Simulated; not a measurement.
# H_F (+1) in a 54-atom cell of LiF (Fm-3m), part 2 of 3

One charge state (+1) of a hydrogen on a lattice site in LiF (Fm-3m), run in a cell of 54 host atoms with 1 F taken out and 1 H put in.

Plane-wave PAW DFT, PBEsol and HSE06; relaxation and single points of a defect supercell at fixed charge in a uniform background.

So far: Starting point; Relaxation, PBEsol.

### 3. Relaxation, HSE06

Level of this step: plane-wave PAW DFT, HSE06; relaxation of all atoms of a supercell at fixed charge in a uniform background; PAW set soft_1.

A change of functional changes the forces, most of all where a carrier localises, so the structure is relaxed again under HSE06.

The sampling is now the zone centre alone.

Input file qp1_M1.hrelax/input.yaml:

```yaml
crystal:
  checkpoint: "../qp1_M1.relax.run"
  host: checkpoint
total_charge: 1
basis:
  ecutwfc: 420
  xc_grid: 2
hamiltonian:
  xc: hse06
  pseudopotentials: { kind: paw, paw: { folder: soft_1 } }
kpoints:
  mp_grid: { grid: [1, 1, 1] }
magnetization:
  spin_polarized: true
  initial_magnetization: 1
  spin_locking: { lock_magnetization: hard }
scf:
  occupations: { method: fixed }
  max_iter: 80
output:
  forces: true
  charged_corrections:
    epsilon: 2.09
    static_epsilon: 9.46
    defect_position: [0.5, 0.5, 0.5]
relax:
  f_tol: 0.03
  max_steps: 40
  escape_saddle: false
checkpoint:
  read: "../qp1_M1.relax.run"
  write: "../qp1_M1.hrelax.run"
  compress: false
  write_wavefunctions: true
  write_every: 100000
```

Started as:

```
$ dft run input.yaml --threads 4 --pin off --max-ram 14131MiB --backend cpu --events-out ev --progress --plain --runs-dir out
```

Numbers of over 12 decimals in the logs are rounded to 6 here.

Output:

```text
[...]
Warning: checkpoint.read: hamiltonian.xc differs: saved pbesol, current hse06; the SCF iterates under this deck's functional from the saved state
crystal.checkpoint: the structure is that of <dir>, a `relax` run, at its step 5: its result, under pbesol at a charge of 1 e; 54 atoms read, 0 with a starting moment; this deck's functional is hse06; crystal.structure_sha256 for this input is
exact exchange: scf.exx.singularity resolves to wigner_seitz, which cuts the screened interaction at the faces of the exchange supercell's Wigner-Seitz cell, so that each pair interacts once, at the shortest of its separations (the periodic images that this [...]
[...]
davidson cushion auto → on  (no smearing: the cushion is to keep the highest requested band from converging to the state above it; pin scf.eigensolver.cushion to override)
Crystal: 54 atoms, lattice volume = 434.138 Å³
Basis set: ecut = 420 eV, 8441 PW (Γ), exchange–correlation on 120×120×120 points (8 copies of the dense FFT grid, shifted against one another)
Bands: 186, of which v1, the nominal top of the filled ones, is band 132 counted from 1 (131 counted from 0)
Symmetry: 1 space group operations
[...]
k-points: 1
[...]
Starting moments: Σ|m| = 1 μB on 54 of 54 sites; this step starts from the density that it was given
[...]
SCF iter   9: F=-26644.260402 eV  HF=-26644.260402 eV  |F-HF|=3.17e-8  |Δ(HF+E_count)|=   1.16e-7  Δρ=1.33e-6 (↑1.03e-6 ↓1.33e-6)  dr2=7.45e-9  dr2_m=3.53e-9  M=1.000 μB ∫|m|=1.036 μB  ethr=5.96e-11  ⟨swp⟩=4.5  Hψ=1065  notcnv=0
SCF 1 converged in 9 iterations: F = -26644.260402 eV  dr2 = 7.45e-9
[...]
Exchange kernel: α = 0.2500, screened, ω = 0.2079 Å⁻¹, Wigner–Seitz truncation, v(0) = 756.1773 eV·Å³, q-mesh 1×1×1, nearest image of the exchange supercell L = 8.50 Å, pair-density grid 36×36×36, without the augmentation charges, whose exchange is taken in [...]
Frozen-core exchange: fock
[...]
SCF iter   7: F=-26643.042708 eV  HF=-26643.042707 eV  |F-HF|=1.31e-6  |Δ(HF+E_count)|=   4.07e-6  Δρ=9.51e-6 (↑9.51e-6 ↓8.34e-6)  dr2=5.59e-7  dr2_m=1.60e-7  M=1.000 μB ∫|m|=1.037 μB  ethr=1.46e-8  ⟨swp⟩=5.0  Hψ=1064  notcnv=0
SCF 2 stopped early in 7 iterations: F = -26643.042708 eV  dr2 = 5.59e-7
  Residual-converged pass: ⟨swp⟩=3.0  Hψ=786  notcnv=0  max |occ|·‖R‖ = 6.3e-6 eV (tolerance 6.7e-6 eV)  dr2=5.53e-7  dr2_m=1.61e-7  dr2_onsite=4.30e-8  max |Δocc| = 0.0e0
hybrid outer 1: dexx = +6.528e-2 eV, tail = 1.13e-4 eV
SCF iter   1: F=—  HF=-26643.044397 eV  |F-HF|=—  |Δ(HF+E_count)|=         —  Δρ=2.14e-5 (↑2.02e-5 ↓2.14e-5)  dr2=3.25e-6  dr2_m=3.03e-8  M=1.000 μB ∫|m|=1.037 μB  β_m=0.30  ethr=2.15e-7  ⟨swp⟩=4.0  Hψ=983  notcnv=0
[...]
SCF iter   4: F=-26643.044398 eV  HF=-26643.044398 eV  |F-HF|=8.29e-10  |Δ(HF+E_count)|=   8.79e-8  Δρ=2.45e-6 (↑2.17e-6 ↓2.45e-6)  dr2=3.29e-8  dr2_m=2.17e-9  M=1.000 μB ∫|m|=1.037 μB  ethr=1.26e-10  ⟨swp⟩=4.0  Hψ=1102  notcnv=0
SCF 3 converged in 4 iterations: F = -26643.044398 eV  dr2 = 3.29e-8
[...]
hybrid outer 2: dexx = +1.027e-6 eV, tail = 9.97e-8 eV, Δε = 8.62e-4 eV (about 2.75e-5 eV left of the loop's levels), ΔF = 6.20e-4 eV/Å (tail 1.90e-4)
this state was not tested for a lower state beside it, because the functional holds exact exchange (a hybrid, or Hartree-Fock), whose exchange loop this test does not read (fock_operator); [...]
relax step   1: F+E_penalty+E_count = -26643.04439834 eV  Δ(F+E_penalty+E_count) = +0.000e0 eV  max|allowed force component| = 1.033e-1 eV/Å  Δτ_max = 0.0000 Å  (20 SCF iters, accepted)
[...]
relax step   2: F+E_penalty+E_count = -26643.04701353 eV  Δ(F+E_penalty+E_count) = -2.615e-3 eV  max|allowed force component| = 5.185e-2 eV/Å  Δτ_max = 0.0064 Å  (9 SCF iters, accepted)
[...]
relax step   3: F+E_penalty+E_count = -26643.04812635 eV  Δ(F+E_penalty+E_count) = -1.113e-3 eV  max|allowed force component| = 2.846e-3 eV/Å  Δτ_max = 0.0067 Å  (8 SCF iters, accepted)
hybrid SCF converged: 2 outer / 8 inner (+0 warm-up), last move |dexx| = 1.10e-7 eV, tail = 2.63e-8 eV
Magnetization: 1.0000 μB (132.0000 up, 131.0000 down)
Absolute magnetization: 1.0357 μB (∫|ρ↑−ρ↓|, with the PAW one-centre terms)
[...]
Per-site moments (μB) at R_I (Å): [(1.3427154056972139e-5, 0.814438), (1.2189378281747531e-5, 0.824467), (0.000161141, 0.824494), [... 51 left out ...]
Free energy (F): -26643.048126 eV
[...]
Internal energy: -26643.048126 eV  (E = F + TS)
E sigma→0 (E₀):  -26643.048126 eV
Fermi energy:    -0.731042 (↑ -0.736653, ↓ -0.731042) eV
[...]
--- Forces (eV/Å), atoms counted from 1 ---
  atom   1  Li     0.00011284     0.00008394     0.00011882
  atom   2  F      0.00049312     0.00038958     0.00045911
  [... 23 atoms left out ...]
  atom  26  F      0.00231631     0.00228397    -0.00023493
  [... 1 atom left out ...]
  atom  28  H     -0.00001417     0.00006358     0.00005378
  atom  29  Li     0.00010986     0.00036880     0.00157576
  [... 2 atoms left out ...]
  atom  32  F      0.00002689     0.00268923    -0.00284298
  atom  33  Li     0.00008987     0.00150395     0.00049843
  [... 1 atom left out ...]
  atom  35  Li    -0.00166449    -0.00028774    -0.00028645
  [... 8 atoms left out ...]
  atom  44  F      0.00281187     0.00018957    -0.00273027
  atom  45  Li     0.00159445     0.00045243     0.00015932
  [... 1 atom left out ...]
  atom  47  Li     0.00000732    -0.00159182    -0.00053986
  [... 3 atoms left out ...]
  atom  51  Li    -0.00044156    -0.00074454    -0.00168693
  [... 3 atoms left out ...]
  max |Σ_I F_I| component: 1.45e-4 eV/Å
--- Charged-cell corrections in eV (Makov–Payne, q = +1.000 e, ε = 9.460) ---
[...]
E_corr1          = +0.290309  (monopole, q²α_M/2εL)
[...]
--- Band table (eV) ---
[...]
guard bands above this table: 17 of the run's 186 bands. The solve was not asked for them (output.publish_guard_bands: true or output.eigenvalues: true publishes all)
--- Relaxed structure (3 steps of the walk, 3 accepted, 0 SCFs on fresh bases) ---
  F+E_penalty+E_count = -26643.04812635 eV   max|allowed force component| = 2.846e-3 eV/Å
  atoms:
    - { symbol: Li, position: [-0.000400, 6.201044064939201e-6, 0.000933] }
    - { symbol: F, position: [0.165895, 0.166302, 0.167222] }
    [... 23 atoms left out ...]
    - { symbol: F, position: [0.499602, 0.500022, 0.173761] }
    [... 1 atom left out ...]
    - { symbol: H, position: [0.499588, 0.500018, 0.500934] }
    - { symbol: Li, position: [0.315084, 0.315502, 0.685436] }
    [... 2 atoms left out ...]
    - { symbol: F, position: [0.499605, 0.827217, 0.173734] }
    - { symbol: Li, position: [0.315070, 0.684516, 0.316438] }
    [... 1 atom left out ...]
    - { symbol: Li, position: [0.315105, 0.684531, 0.685455] }
    [... 8 atoms left out ...]
    - { symbol: F, position: [0.826800, 0.500016, 0.173725] }
    - { symbol: Li, position: [0.684095, 0.315510, 0.316404] }
    [... 1 atom left out ...]
    - { symbol: Li, position: [0.684141, 0.315508, 0.685425] }
    [... 3 atoms left out ...]
    - { symbol: Li, position: [0.684124, 0.684527, 0.316455] }
    [... 3 atoms left out ...]
```

The job ended after 2.4 min (4 threads of Arm Neoverse V1, shared host; peak memory 1.2 GiB).

Step by step:

```
step  energy less that of the first step (eV)  largest force component (eV/Å)
   1                                   0.0000                          0.1033
   2                                  -0.0026                          0.0519
   3                                  -0.0037                          0.0028
```

The atoms that moved most (Å):

```csv
atom,dx,dy,dz,length
Li51,-0.001,0.000,0.013,0.013
Li35,0.013,0.000,0.000,0.013
Li29,0.000,0.000,-0.013,0.013
Li45,-0.013,0.000,0.000,0.013
Li47,0.000,0.012,0.000,0.012
Li33,0.000,-0.012,0.001,0.012
```

The largest force component ends at 0.0028 eV/Å, within the tolerance of 0.03 eV/Å. The energy fell by 0.00 eV.

Neighbours of H28 at the end:

```csv
atom,distance (Å)
Li33,2.218
Li29,2.218
Li35,2.218
Li45,2.218
Li47,2.218
Li51,2.218
F46,2.781
F26,2.781
F10,2.781
F16,2.781
F12,2.781
F24,2.781
F22,2.781
F34,2.781
F30,2.781
F32,2.781
```

### 4. Single point

This run also reports how far each state near the gap is spread, and the spin density at the nuclei.

Input file qp1_M1.hyb/input.yaml:

```yaml
crystal:
  checkpoint: "../qp1_M1.hrelax.run"
  host: checkpoint
total_charge: 1
basis:
  ecutwfc: 420
  xc_grid: 2
hamiltonian:
  xc: hse06
  pseudopotentials: { kind: paw, paw: { folder: soft_1 } }
kpoints:
  mp_grid: { grid: [1, 1, 1] }
magnetization:
  spin_polarized: true
  initial_magnetization: 1
  spin_locking: { lock_magnetization: hard }
scf:
  occupations: { method: fixed }
  max_iter: 80
output:
  forces: true
  charged_corrections:
    epsilon: 2.09
    static_epsilon: 9.46
    defect_position: [0.5, 0.5, 0.5]
  eigenvalues: true
  eigenstates: { localisation: true }
  populations: true
  efg: {}
  write_density: true
  write_potential: true
  volumetric_format: npy
checkpoint:
  read: "../qp1_M1.hrelax.run"
  write: "../qp1_M1.hyb.run"
  compress: false
  write_wavefunctions: false
  write_every: 100000
```

Output:

```text
[...]
Crystal: 54 atoms, lattice volume = 434.138 Å³
Basis set: ecut = 420 eV, 8441 PW (Γ), exchange–correlation on 120×120×120 points (8 copies of the dense FFT grid, shifted against one another)
Bands: 186, of which v1, the nominal top of the filled ones, is band 132 counted from 1 (131 counted from 0)
Symmetry: 1 space group operations
[...]
k-points: 1
[...]
Stability of the state it starts from, as read at its close in the collinear treatment: not read, because the functional holds exact exchange (a hybrid, or Hartree-Fock), whose exchange loop this test does not read (fock_operator); its run was given moments
[...]
Frozen-core exchange: fock
[...]
--- Charged-cell corrections in eV (Makov–Payne, q = +1.000 e, ε = 2.090 of the electrons, 9.460 with the ions) ---
[...]
E_corr1          = +1.314032  (monopole, q²α_M/2εL)
  F Makov-Payne    = n/a  (the rows are of the electrons' constant alone; dft place-levels tells what screens the charge)
[...]
--- Band table (eV) ---
[...]
--- Löwdin populations: 54 sites ---
  site symbol       q [e]    m [muB]
     0     Li      2.2050     0.0017
     1      F      7.7394     0.0001
  [... 23 atoms left out ...]
    25      F      7.7360     0.0065
  [... 1 atom left out ...]
    27      H      0.9534     0.8712
    28     Li      2.2060     0.0079
  [... 2 atoms left out ...]
    31      F      7.7360     0.0065
    32     Li      2.2060     0.0079
  [... 1 atom left out ...]
    34     Li      2.2060     0.0079
  [... 8 atoms left out ...]
    43      F      7.7360     0.0065
    44     Li      2.2060     0.0079
  [... 1 atom left out ...]
    46     Li      2.2060     0.0079
  [... 3 atoms left out ...]
    50     Li      2.2060     0.0079
  [... 3 atoms left out ...]
  spilling = 0.004864 (of n_electrons = 263.000000)
[key lines of the parts left out:]
Magnetization: 1.0000 μB (132.0000 up, 131.0000 down)
Free energy (F): -26643.048126 eV
Fermi energy:    -0.731040 (↑ -0.736651, ↓ -0.731040) eV
```

The job ended after 52 s (4 threads; peak memory 1.1 GiB).

In the SCF lines HF is the Harris–Foulkes energy and dr2 the Hartree energy of the density residual, in eV; the loop may stop once dr2 is under the threshold and the program's other checks hold. Hψ counts applications of the Hamiltonian.

From eigenstates.tsv, first k-point; energies on the run's zero. The participation number counts the atoms that a state is spread over, of 54; bands count from 0.

```csv
spin,band,energy (eV),occupation,participation,largest share on,share
down,125,-0.833,1.00,13.8,F4,0.13
down,126,-0.833,1.00,13.7,F20,0.14
down,127,-0.833,1.00,13.7,F2,0.14
down,128,-0.731,1.00,26.3,F4,0.06
down,129,-0.731,1.00,26.3,F20,0.06
down,130,-0.731,1.00,26.3,F2,0.06
down,131,4.800,0.00,2.1,H28,0.68
down,132,11.156,0.00,51.9,Li3,0.02
down,133,12.246,0.00,30.7,H28,0.09
down,134,12.246,0.00,30.0,H28,0.09
down,135,12.246,0.00,30.9,H28,0.09
up,126,-0.837,1.00,13.5,F4,0.14
up,127,-0.837,1.00,13.5,F20,0.14
up,128,-0.837,1.00,13.4,F2,0.14
up,129,-0.737,1.00,25.9,F4,0.06
up,130,-0.737,1.00,25.9,F20,0.07
up,131,-0.737,1.00,25.9,F2,0.06
up,132,11.063,0.00,52.6,Li3,0.02
up,133,11.859,0.00,12.9,H28,0.23
up,134,11.859,0.00,12.8,H28,0.23
up,135,11.860,0.00,12.9,H28,0.23
up,136,12.408,0.00,33.4,F24,0.05
```

Under HSE06 at the zone centre alone, the highest filled state is spin down, spread over 26 of 54 atoms, and the lowest empty one, 5.53 eV above it, is spin down, spread over 2 of 54 atoms.

Löwdin populations of the atoms near the centre, and their excess over far atoms of the same element, which can also hold differences between inequivalent host sites (the log counts sites from 0):

| atom | distance from the centre (Å) | electrons | excess |
| --- | --- | --- | --- |
| H28 | 0.01 | 0.953 | - |
| Li45 | 2.21 | 2.206 | 0.001 |
| Li33 | 2.21 | 2.206 | 0.001 |
| Li51 | 2.22 | 2.206 | 0.001 |
| Li29 | 2.22 | 2.206 | 0.001 |
| Li47 | 2.22 | 2.206 | 0.001 |
| Li35 | 2.22 | 2.206 | 0.001 |
| F26 | 2.77 | 7.736 | -0.005 |

The largest moments in the atoms' spheres: H28 0.72, F46 0.01, F26 0.01, F10 0.01, F16 0.01, F24 0.01 μB.

Contact couplings A = (2/3) μ0 ge μB gN μN ρs / (2S h), for each element's most abundant magnetic isotope:

| atom | isotope | distance from the centre (Å) | contact spin density (e/Å³) | A (MHz) |
| --- | --- | --- | --- | --- |
| H28 | 1H | 0.01 | 2.20 | 1455.3 |
| F46 | 19F | 2.78 | 0.0508 | 31.7 |
| F26 | 19F | 2.77 | 0.0508 | 31.7 |
| F10 | 19F | 2.78 | 0.0508 | 31.7 |
| F16 | 19F | 2.78 | 0.0508 | 31.7 |
| F24 | 19F | 2.78 | 0.0508 | 31.7 |
| F12 | 19F | 2.79 | 0.0508 | 31.6 |
| F22 | 19F | 2.78 | 0.0508 | 31.6 |
| F32 | 19F | 2.78 | 0.0508 | 31.6 |
| F30 | 19F | 2.79 | 0.0507 | 31.6 |

Spin density in the ac plane at fractional y = 0.500, through the centre, with atoms of F and H within 0.45 Å of it.

Ten even steps from '_' (-0.01 × 1e-1 e/Å³) to '@' (9.99 × 1e-1 e/Å³), each cell a mean:
```
________________________________________________
________________________________________________
________________________________________________
________________________________________________
________________________________________________
________________________________________________
________________________________________________
________________________________________________
________________________________________________
____________________......______________________
____________________::==--..____________________
____________________::##@@--____________________
____________________..==##==..__________________
______________________..::::..__________________
________________________________________________
________________________________________________
________________________________________________
________________________________________________
________________________________________________
________________________________________________
________________________________________________
________________________________________________
________________________________________________
________________________________________________
```
Columns run along a (8.5 Å), rows up along c (8.5 Å). Atoms in or near the plane, at fractional coordinates: F at (0.17, 0.17), F at (0.17, 0.50), F at (0.17, 0.83), F at (0.50, 0.17), H at (0.50, 0.50), F at (0.50, 0.83), F at (0.83, 0.17), F at (0.83, 0.50), F at (0.83, 0.83).

Valence density in the ac plane at fractional y = 0.500, through the centre, with atoms of F and H within 0.45 Å of it. It is the smooth field of the valence electrons, not physical close to the nuclei.

Ten even steps from '0' (0 e/Å³) to '9' (12 e/Å³), each cell a mean:
```
000000000000000000000000
000000000000000000010000
001431000024300000253100
001693000027830000179300
000385100004851000037410
000022100000220000001100
000000000000000000000000
000000000000000000000000
000000000000000000000000
000100000000000000010000
001441000000000000253000
001694000000000000288300
000375100000000000047400
000012100000000000002100
000000000000000000000000
000000000000000000000000
000000000000000000000000
000100000011000000110000
002430000025410000253100
002793000017940000289300
000374100003641000036300
000022000000110000001100
000000000000000000000000
000000000000000000000000
```
Columns run along a (8.5 Å), rows up along c (8.5 Å). Atoms in or near the plane, at fractional coordinates: F at (0.17, 0.17), F at (0.17, 0.50), F at (0.17, 0.83), F at (0.50, 0.17), H at (0.50, 0.50), F at (0.50, 0.83), F at (0.83, 0.17), F at (0.83, 0.50), F at (0.83, 0.83).

(Continued in part 3 of 3.)

[Logs are printed without paths, hosts, clocks, repeated set-up lines and the standing remarks that a program may print on its own settings, such as how far it seeks lower states.]

[Hosts, paths, dates, database ids (printed as entryN), source tags and the programs' standing remarks are cut or masked in the printed files.]

[A defect's name tells the site on which it was built; relaxed atoms can leave that site.]

[For some hosts the program warned that the k-mesh of the response run may be too coarse for force constants and the static dielectric constant; such warnings are not shown here.]
